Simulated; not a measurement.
# Strain and the band edges of Ga2O3

Wanted: volume and shear deformation potentials of Ga2O3, with elastic constants from the same runs. The cell was relaxed beforehand at this level; its volume lies 1.1 % over that of the starting entry.

Calculated with an electronic-structure code; DFT PBEsol, scalar-relativistic, plane waves, PAW; PAW set soft_1.

**Measured values to reproduce.**

“Band-to-band transitions, selection rules, effective mass and exciton binding energy parameters in monoclinic beta-Ga2O3” (2017, arxiv:1704.06711) quotes from earlier work for Ga2O3, beta (monoclinic) (literature experimental value): lattice constant a (a, conventional base-centred cell, first experimental column (Ref. 76)) 12.214 Å [Literature experimental value quoted for comparison]; lattice constant b (b, first experimental column (Ref. 76)) 3.0371 Å [Literature experimental value quoted for comparison]; lattice constant c (c, first experimental column (Ref. 76)) 5.7981 Å [Literature experimental value quoted for comparison].

For Ga2O3, monoclinic beta (nominally undoped (010) EFG wafer, 0.65 mm thick, 300 K), “Theoretical and experimental investigation of optical absorption anisotropy in beta-Ga2O3” (2015, arxiv:1511.02601) gives, by polarised optical absorption, Tauc extrapolation: band gap (optical absorption edge, E parallel to c) 4.54 eV [Absorption onset of a 0.65 mm thick n-type wafer at room temperature, not a fitted …].

For Ga2O3, beta, monoclinic (bulk crystal), “Cd acceptors in Ga2O3, an atomistic view” (2019, arxiv:1908.09569) quotes earlier work: effective mass (electron, conduction band minimum at Gamma) 0.28 m_e [literature value quoted in passing in the theory part; direction and method not stated].

### 1. The structure

Symmetry: C2/m, No. 12, monoclinic system. Conventional cell: a = 12.277 Å, b = 3.047 Å, c = 5.811 Å, α = 90.00°, β = 103.71°, γ = 90.00°. Nearest to Ga lie 4 O at 1.84 to 1.87 Å. Nearest to Ga lie 6 O at 1.94 to 2.08 Å. Nearest to O lie 3 Ga at 1.84 to 1.95 Å. O has 4 Ga at 1.87 to 2.08 Å nearest. O has 3 Ga at 1.84 to 1.94 Å nearest. Farther neighbours and most contacts between anions are not listed.

### 2. Tighter thresholds

The runs that follow take small differences, which need a base closer to rest than an ordinary relaxation gives.

Input file input.yaml:

```yaml
crystal:
  lattice:
    - [6.1386932213, -1.5236579787, 0.0088350813]
    - [6.1386932213, 1.5236579787, 0.0088350813]
    - [-1.3850366883, 0.0, 5.6431117693]
  atoms:
    - { symbol: Ga, position: [0.090458874, 0.090458874, 0.7952845001] }
    - { symbol: Ga, position: [0.909541126, 0.909541126, 0.2047154999] }
    - { symbol: Ga, position: [0.6587657866, 0.6587657866, 0.3143771728] }
    - { symbol: Ga, position: [0.3412342134, 0.3412342134, 0.6856228272] }
    - { symbol: O, position: [0.1652603894, 0.1652603894, 0.1094122665] }
    - { symbol: O, position: [0.8347396106, 0.8347396106, 0.8905877335] }
    - { symbol: O, position: [0.1732209357, 0.1732209357, 0.562760513] }
    - { symbol: O, position: [0.8267790643, 0.8267790643, 0.437239487] }
    - { symbol: O, position: [0.4962535137, 0.4962535137, 0.2558715081] }
    - { symbol: O, position: [0.5037464863, 0.5037464863, 0.7441284919] }
kpoints:
  mp_grid: { grid: [8, 8, 4] }
hamiltonian:
  xc: pbesol
  pseudopotentials: { kind: paw, paw: { folder: soft_1 }, xc_functional: pbe }
scf:
  occupations: { method: fixed }
output:
  forces: true
  stress: true
  eigenvalues: true
basis:
  ecutwfc: 600.0
relax:
  adjacent_minimum: "off"
  f_tol: 0.001
  max_steps: 60
  cell: { stress_tol: 0.01 }
```

The run is started by

```bash
> dft run input.yaml --threads 8 --pin off --max-ram 16384MiB --backend cpu --events-out ev --progress --plain --runs-dir out
```

Numbers of over 12 decimals in the logs are rounded to 6 here.

Output:

```text
[...]
- { symbol: Ga, position: [0.658762, 0.658762, 0.314411] }
    - { symbol: Ga, position: [0.341238, 0.341238, 0.685589] }
    - { symbol: O, position: [0.165247, 0.165247, 0.109447] }
    - { symbol: O, position: [0.834753, 0.834753, 0.890553] }
    - { symbol: O, position: [0.173233, 0.173233, 0.562787] }
    - { symbol: O, position: [0.826767, 0.826767, 0.437213] }
    - { symbol: O, position: [0.496260, 0.496260, 0.255962] }
    - { symbol: O, position: [0.503740, 0.503740, 0.744038] }
[key lines of the parts left out:]
SCF converged after 4 iterations
Free energy (F): -18341.896996 eV
Fermi energy:    7.897314 eV
P = ⅓ Tr σ = -0.0011 GPa (-0.011 kbar)
```

Wall time 26 s (8 threads of Arm Neoverse V1, shared host); peak memory 1.1 GiB.

Little changed from the start: no atom moved by 0.005 Å and no cell edge by 0.1 %.

This step gave:

```yaml
free_energy: -18341.8970 eV
pressure: -0.001134 GPa
energy_per_atom: -1834.1897 eV
volume_per_atom: 10.56 Å³/atom
vbm_k: 0.375, -0.5, -0.5
cbm_k: 0, 0, 0
gap_on_the_ground_state_mesh: 2.233 eV
direct_gap_on_the_ground_state_mesh: 2.248 eV
```

### 3. Curvature at the band edges

The curvature is taken from levels at small steps around each extremum, in 13 directions and at two step lengths.

Input file input.yaml:

```yaml
crystal:
  lattice:
    - [6.1391274865, -1.5236898584, 0.0085403048]
    - [6.1391274865, 1.5236898584, 0.0085403048]
    - [-1.3854047409, 0.0, 5.6424815482]
  atoms:
    - { symbol: Ga, position: [0.0904513495, 0.0904513495, 0.795258927] }
    - { symbol: Ga, position: [0.9095486505, 0.9095486505, 0.204741073] }
    - { symbol: Ga, position: [0.6587622986, 0.6587622986, 0.3144113214] }
    - { symbol: Ga, position: [0.3412377014, 0.3412377014, 0.6855886786] }
    - { symbol: O, position: [0.1652468084, 0.1652468084, 0.1094465284] }
    - { symbol: O, position: [0.8347531916, 0.8347531916, 0.8905534716] }
    - { symbol: O, position: [0.173232955, 0.173232955, 0.5627866135] }
    - { symbol: O, position: [0.826767045, 0.826767045, 0.4372133865] }
    - { symbol: O, position: [0.4962597409, 0.4962597409, 0.255961855] }
    - { symbol: O, position: [0.5037402591, 0.5037402591, 0.744038145] }
kpoints:
  mp_grid: { grid: [8, 8, 4] }
hamiltonian:
  xc: pbesol
  pseudopotentials: { kind: paw, paw: { folder: soft_1 }, xc_functional: pbe }
scf:
  occupations: { method: gaussian, width: 0.01 }
  n_extra_bands: 16
output:
  eigenvalues: true
  eigenstates:
    kpoints:
      - [0.0, 0.0, 0.0]
      - [0.00781658, 0.00781658, -0.001763952]
      - [-0.001940022, 0.001940022, 0.0]
      - [1.0874e-05, 1.0874e-05, 0.007184231]
      - [0.004155354, 0.006898959, -0.001247302]
      - [0.006898959, 0.004155354, -0.001247302]
      - [0.005534846, 0.005534846, 0.003832716]
      - [0.005519468, 0.005519468, -0.006327321]
      [... 151 more points cut here ...]
basis:
  ecutwfc: 600.0
checkpoint:
  read: start.run
  write: ck
  compress: false
  write_wavefunctions: false
  write_every: 100000
```

Output:

```text
Warning: checkpoint.read: basis.xc_grid differs: saved 2, current 1 (points along each axis for each point of the dense box; where the key is left out runs that use forces, runs that use the stress, dielectric runs by a finite field, finite-displacement phonons, runs of phonons.displacement_patterns under a GGA or a meta-GGA, phonons by method: dfpt, dielectric runs by the response, runs on support functions, runs on [...]
[...]
--- Band table (eV; the first three rows and the last of 78) ---
  k-point 0: bands = [... 40 lower, 7.2215, 7.4086, 7.6070, 7.8824, 10.1302, 13.4399, 14.4467, 14.4852, ... 12 higher]
  k-point 1: bands = [... 40 lower, 7.2371, 7.3245, 7.4204, 7.6307, 11.0810, 13.6080, 14.2530, 14.6546, ... 12 higher]
  k-point 2: bands = [... 40 lower, 7.2290, 7.2509, 7.3908, 7.5934, 12.5139, 12.6491, 14.4691, 14.9442, ... 12 higher]
  k-point 77: bands = [... 40 lower, 7.2420, 7.2826, 7.3029, 7.8885, 12.9260, 13.0563, 13.9765, 14.2789, ... 12 higher]
[key lines of the parts left out:]
SCF converged after 2 iterations
Free energy (F): -18341.897012 eV
Fermi energy:    9.013810 eV
```

Elapsed: 14 s, on 8 threads; peak memory 1.2 GiB.

Numbers from this step:

- gap: 2.224 eV
- least direct gap at the extrema: 2.248 eV

Principal masses from central differences at 0.008 and 0.03 1/Å; none where several bands meet, where no mass tensor could be fitted or where the gap at the point is too small for a parabola. Band extrema:

```tsv
band	point	k1	k2	k3	valleys in the zone	degeneracy	E - E_VBM (eV)	direct gap there (eV)	m1 (m_e)	m2 (m_e)	m3 (m_e)	DOS mass of one valley (m_e)	conductivity mass (m_e)	non-parabolicity (1/eV)
conduction	Γ	0	0	0	1	1	2.224	2.248	0.22	0.229	0.241	0.23	0.23	-
valence	(-0.55,-0.45,0.5)	0.4503	-0.4495	-0.4998	2	1	0	5.312	3.01	3.33	4.44	3.54	3.5	-
valence	Γ	0	0	0	1	1	-0.0236	2.248	-	-	-	-	-	-
```

The refined gap is 2.224 eV, 9 meV under the value on the ground-state mesh, which misses an extremum.

### 4. Strained cell: uniform, +0.5 %

Uniform scaling of the cell gives the volume potentials and the stiffness against it.

The cell differs from the one that the last finished run ended in (a 6.325 → 6.357 Å, b 6.325 → 6.357 Å, c 5.810 → 5.839 Å).

Input file input.yaml:

```yaml
crystal:
  lattice:
    - [6.1698231239, -1.5313083076, 0.0085830063]
    - [6.1698231239, 1.5313083076, 0.0085830063]
    - [-1.3923317646, 0.0, 5.6706939559]
  atoms:
    - { symbol: Ga, position: [0.0904513495, 0.0904513495, 0.795258927] }
    - { symbol: Ga, position: [0.9095486505, 0.9095486505, 0.204741073] }
    - { symbol: Ga, position: [0.6587622986, 0.6587622986, 0.3144113214] }
    - { symbol: Ga, position: [0.3412377014, 0.3412377014, 0.6855886786] }
    - { symbol: O, position: [0.1652468084, 0.1652468084, 0.1094465284] }
    - { symbol: O, position: [0.8347531916, 0.8347531916, 0.8905534716] }
    - { symbol: O, position: [0.173232955, 0.173232955, 0.5627866135] }
    - { symbol: O, position: [0.826767045, 0.826767045, 0.4372133865] }
    - { symbol: O, position: [0.4962597409, 0.4962597409, 0.255961855] }
    - { symbol: O, position: [0.5037402591, 0.5037402591, 0.744038145] }
kpoints:
  mp_grid: { grid: [6, 6, 4] }
hamiltonian:
  xc: pbesol
  pseudopotentials: { kind: paw, paw: { folder: soft_1 }, xc_functional: pbe }
scf:
  occupations: { method: gaussian, width: 0.01 }
  n_extra_bands: 10
output:
  forces: true
  stress: true
  eigenvalues: true
  eigenstates:
    kpoints:
      - [0.0, 0.0, 0.0]
      - [-0.450262738, 0.449463476, 0.499818653]
      - [0.449463476, -0.450262738, 0.499818653]
  write_potential: true
  volumetric_format: npy
basis:
  ecutwfc: 600.0
relax:
  adjacent_minimum: "off"
  f_tol: 0.002
  max_steps: 30
```

Output:

```text
[...]
- { symbol: Ga, position: [0.658489, 0.658489, 0.314740] }
    - { symbol: Ga, position: [0.341511, 0.341511, 0.685260] }
    - { symbol: O, position: [0.163576, 0.163576, 0.109772] }
    - { symbol: O, position: [0.836424, 0.836424, 0.890228] }
    - { symbol: O, position: [0.173635, 0.173635, 0.563975] }
    - { symbol: O, position: [0.826365, 0.826365, 0.436025] }
    - { symbol: O, position: [0.495980, 0.495980, 0.256744] }
    - { symbol: O, position: [0.504020, 0.504020, 0.743256] }
[key lines of the parts left out:]
SCF converged after 2 iterations
Free energy (F): -18341.883803 eV
Fermi energy:    8.744309 eV
P = ⅓ Tr σ = -2.4801 GPa (-24.801 kbar)
```

The job ended after 24 s (8 threads; peak memory 0.94 GiB).

Step by step:

```tsv
step	energy less that of the first step (eV)	largest force component (eV/Å)
1	0.0000	0.0774
2	-0.0015	0.0403
3	-0.0020	0.0188
4	-0.0020	0.0087
5	-0.0020	0.0010
6	-0.0020	0.0010
```

Forces are held to the 4 operations that the run works with; a distortion that breaks them can't arise in this run.

The atoms that moved most (Å):

```tsv
atom	dx	dy	dz	length
O5	-0.021	0.000	0.002	0.021
O6	0.021	0.000	-0.002	0.021
O7	0.003	0.000	0.007	0.008
O8	-0.003	0.000	-0.007	0.008
O9	-0.005	0.000	0.004	0.006
O10	0.005	0.000	-0.004	0.006
```

Final coordinates:

```cif
data_structure
_symmetry_space_group_name_H-M 'P 1'
_symmetry_Int_Tables_number 1
_cell_length_a 6.3570
_cell_length_b 6.3570
_cell_length_c 5.8391
_cell_angle_alpha 103.304
_cell_angle_beta 103.304
_cell_angle_gamma 27.878
_cell_volume 107.19
loop_
_atom_site_label
_atom_site_type_symbol
_atom_site_fract_x
_atom_site_fract_y
_atom_site_fract_z
_atom_site_occupancy
Ga1 Ga 0.09015 0.09015 0.79517 1
Ga2 Ga 0.90985 0.90985 0.20483 1
Ga3 Ga 0.65849 0.65849 0.31474 1
Ga4 Ga 0.34151 0.34151 0.68526 1
O5 O 0.16358 0.16358 0.10977 1
O6 O 0.83642 0.83642 0.89023 1
O7 O 0.17363 0.17363 0.56397 1
O8 O 0.82637 0.82637 0.43603 1
O9 O 0.49598 0.49598 0.25674 1
O10 O 0.50402 0.50402 0.74326 1
```

From the run's Fermi level; bands 1 to 44 are filled. Levels at the listed points:

```tsv
k1	k2	k3	band 42 (eV)	band 43 (eV)	band 44 (eV)	band 45 (eV)	band 46 (eV)	band 47 (eV)
0	0	0	-1.531	-1.346	-1.071	1.062	4.399	5.399
-0.4503	0.4495	0.4998	-1.669	-1.59	-1.048	4.139	4.262	5.102
0.4495	-0.4503	0.4998	-1.669	-1.59	-1.048	4.139	4.262	5.102
```

The pressure is -2.48 GPa.

### 5. Strained cell: uniform, -0.5 %

The same strain reversed: the difference of the two runs gives the linear term.

The cell differs from the one that the last finished run ended in (a 6.357 → 6.294 Å, b 6.357 → 6.294 Å, c 5.839 → 5.781 Å).

Changes to input.yaml since step 4:

```diff
@@ -2,5 +2,5 @@
   lattice:
-    - [6.1698231239, -1.5313083076, 0.0085830063]
-    - [6.1698231239, 1.5313083076, 0.0085830063]
-    - [-1.3923317646, 0.0, 5.6706939559]
+    - [6.108431849, -1.5160714091, 0.0084976033]
+    - [6.108431849, 1.5160714091, 0.0084976033]
+    - [-1.3784777172, 0.0, 5.6142691404]
   atoms:
```

Output:

```text
[...]
Crystal: 10 atoms, lattice volume = 104.021 Å³
Basis set: ecut = 600 eV, 3443 PW (Γ), FFT grids on a1−a2, a2, a3, exchange–correlation on 50×108×96 points (8 copies of the dense FFT grid, shifted against one another)
Bands: 54, of which v1, the nominal top of the filled ones, is band 44 counted from 1 (43 counted from 0)
Symmetry: 4 space group operations
[...]
- { symbol: Ga, position: [0.659049, 0.659049, 0.314043] }
    - { symbol: Ga, position: [0.340951, 0.340951, 0.685957] }
    - { symbol: O, position: [0.166948, 0.166948, 0.109140] }
    - { symbol: O, position: [0.833052, 0.833052, 0.890860] }
    - { symbol: O, position: [0.172817, 0.172817, 0.561598] }
    - { symbol: O, position: [0.827183, 0.827183, 0.438402] }
    - { symbol: O, position: [0.496537, 0.496537, 0.255098] }
    - { symbol: O, position: [0.503463, 0.503463, 0.744902] }
[key lines of the parts left out:]
SCF converged after 2 iterations
Free energy (F): -18341.883457 eV
Fermi energy:    9.278981 eV
P = ⅓ Tr σ = 2.6408 GPa (26.408 kbar)
```

The job ended after 25 s (8 threads; peak memory 0.93 GiB; 3.2 min of CPU time).

Step by step:

```tsv
step	energy less that of the first step (eV)	largest force component (eV/Å)
1	0.0000	0.0811
2	-0.0016	0.0418
3	-0.0021	0.0194
4	-0.0021	0.0078
5	-0.0021	0.0019
6	-0.0021	0.0019
```

The run keeps the 4 symmetry operations that it works with, so distortions that break them were not tested.

The atoms that moved most (Å):

```tsv
atom	dx	dy	dz	length
O6	-0.021	0.000	0.002	0.021
O5	0.021	0.000	-0.002	0.021
O7	-0.003	0.000	-0.007	0.008
O8	0.003	0.000	0.007	0.008
O10	-0.005	0.000	0.005	0.007
O9	0.005	0.000	-0.005	0.007
```

The relaxed structure:

```xyz
10
Lattice="6.1084 -1.5161 0.0085 6.1084 1.5161 0.0085 -1.3785 0.0000 5.6143" Properties=species:S:1:pos:R:3 pbc="T T T"
Ga    0.0123    0.0000    4.4670
Ga   10.8261    0.0000    1.1642
Ga    7.6186    0.0000    1.7743
Ga    3.2198    0.0000    3.8569
O     1.8891    0.0000    0.6156
O     8.9492    0.0000    5.0157
O     1.3371    0.0000    3.1559
O     9.5013    0.0000    2.4754
O     5.7145    0.0000    1.4406
O     5.1239    0.0000    4.1906
```

From the run's Fermi level; bands 1 to 44 are filled. Levels at the listed points:

```tsv
k1	k2	k3	band 42 (eV)	band 43 (eV)	band 44 (eV)	band 45 (eV)	band 46 (eV)	band 47 (eV)
0	0	0	-1.67	-1.459	-1.182	1.18	4.463	5.453
-0.4503	0.4495	0.4998	-1.773	-1.713	-1.159	4.277	4.335	5.264
0.4495	-0.4503	0.4998	-1.773	-1.713	-1.159	4.277	4.335	5.264
```

The pressure is 2.64 GPa.

From the first step to the last the energy fell by 0.002 eV, and the largest move was 0.021 Å (O6 and 1 other atom alike).

### 6. Strained cell: along x, +0.5 %

A stretch along x gives the potentials and stresses for that axis.

The cell differs from the one that the last finished run ended in (a 6.294 → 6.355 Å, b 6.294 → 6.355 Å, c 5.781 → 5.812 Å).

Changes to input.yaml since step 5:

```diff
@@ -2,5 +2,5 @@
   lattice:
-    - [6.108431849, -1.5160714091, 0.0084976033]
-    - [6.108431849, 1.5160714091, 0.0084976033]
-    - [-1.3784777172, 0.0, 5.6142691404]
+    - [6.1698231239, -1.5236898584, 0.0085403048]
+    - [6.1698231239, 1.5236898584, 0.0085403048]
+    - [-1.3923317646, 0.0, 5.6424815482]
   atoms:
```

Output:

```text
[...]
Crystal: 10 atoms, lattice volume = 106.125 Å³
Basis set: ecut = 600 eV, 3527 PW (Γ), FFT grids on a1−a2, a2, a3, exchange–correlation on 50×108×96 points (8 copies of the dense FFT grid, shifted against one another)
Bands: 54, of which v1, the nominal top of the filled ones, is band 44 counted from 1 (43 counted from 0)
Symmetry: 4 space group operations
[...]
- { symbol: Ga, position: [0.658643, 0.658643, 0.314417] }
    - { symbol: Ga, position: [0.341357, 0.341357, 0.685583] }
    - { symbol: O, position: [0.164475, 0.164475, 0.109129] }
    - { symbol: O, position: [0.835525, 0.835525, 0.890871] }
    - { symbol: O, position: [0.173509, 0.173509, 0.563402] }
    - { symbol: O, position: [0.826491, 0.826491, 0.436598] }
    - { symbol: O, position: [0.496433, 0.496433, 0.256696] }
    - { symbol: O, position: [0.503567, 0.503567, 0.743304] }
[key lines of the parts left out:]
SCF converged after 6 iterations
Free energy (F): -18341.894451 eV
Fermi energy:    8.922456 eV
P = ⅓ Tr σ = -0.7742 GPa (-7.742 kbar)
```

Wall time 23 s (8 threads); peak memory 0.94 GiB.

Step by step:

```tsv
step	energy less that of the first step (eV)	largest force component (eV/Å)
1	0.0000	0.0578
2	-0.0004	0.0243
3	-0.0006	0.0068
4	-0.0006	0.0087
5	-0.0006	0.0014
```

The run keeps the 4 symmetry operations that it works with, so distortions that break them were not tested.

The relaxed structure:

```xyz
10
Lattice="6.1698 -1.5237 0.0085 6.1698 1.5237 0.0085 -1.3923 0.0000 5.6425" Properties=species:S:1:pos:R:3 pbc="T T T"
Ga    0.0055    0.0000    4.4842
Ga   10.9418    0.0000    1.1754
Ga    7.6896    0.0000    1.7853
Ga    3.2577    0.0000    3.8742
O     1.8776    0.0000    0.6186
O     9.0697    0.0000    5.0410
O     1.3566    0.0000    3.1820
O     9.5907    0.0000    2.4776
O     5.7684    0.0000    1.4569
O     5.1789    0.0000    4.2027
```

From the run's Fermi level; bands 1 to 44 are filled. Levels at the listed points:

```tsv
k1	k2	k3	band 42 (eV)	band 43 (eV)	band 44 (eV)	band 45 (eV)	band 46 (eV)	band 47 (eV)
0	0	0	-1.58	-1.385	-1.107	1.1	4.413	5.43
-0.4503	0.4495	0.4998	-1.707	-1.64	-1.085	4.187	4.278	5.143
0.4495	-0.4503	0.4998	-1.707	-1.64	-1.085	4.187	4.278	5.143
```

From the first step to the last the energy fell by 0.001 eV, and the largest move was 0.009 Å (O5 and 1 other atom alike).

[end of part 1 of 2]

[Launcher and loader lines and one remark on files are left out of these logs.]

[Logs are printed without paths, hosts, clocks, repeated set-up lines and the standing remarks that a program may print on its own settings, such as how far it seeks lower states.]

[Hosts, paths, dates, database ids (printed as entryN), source tags and the programs' standing remarks are cut or masked in the printed files.]
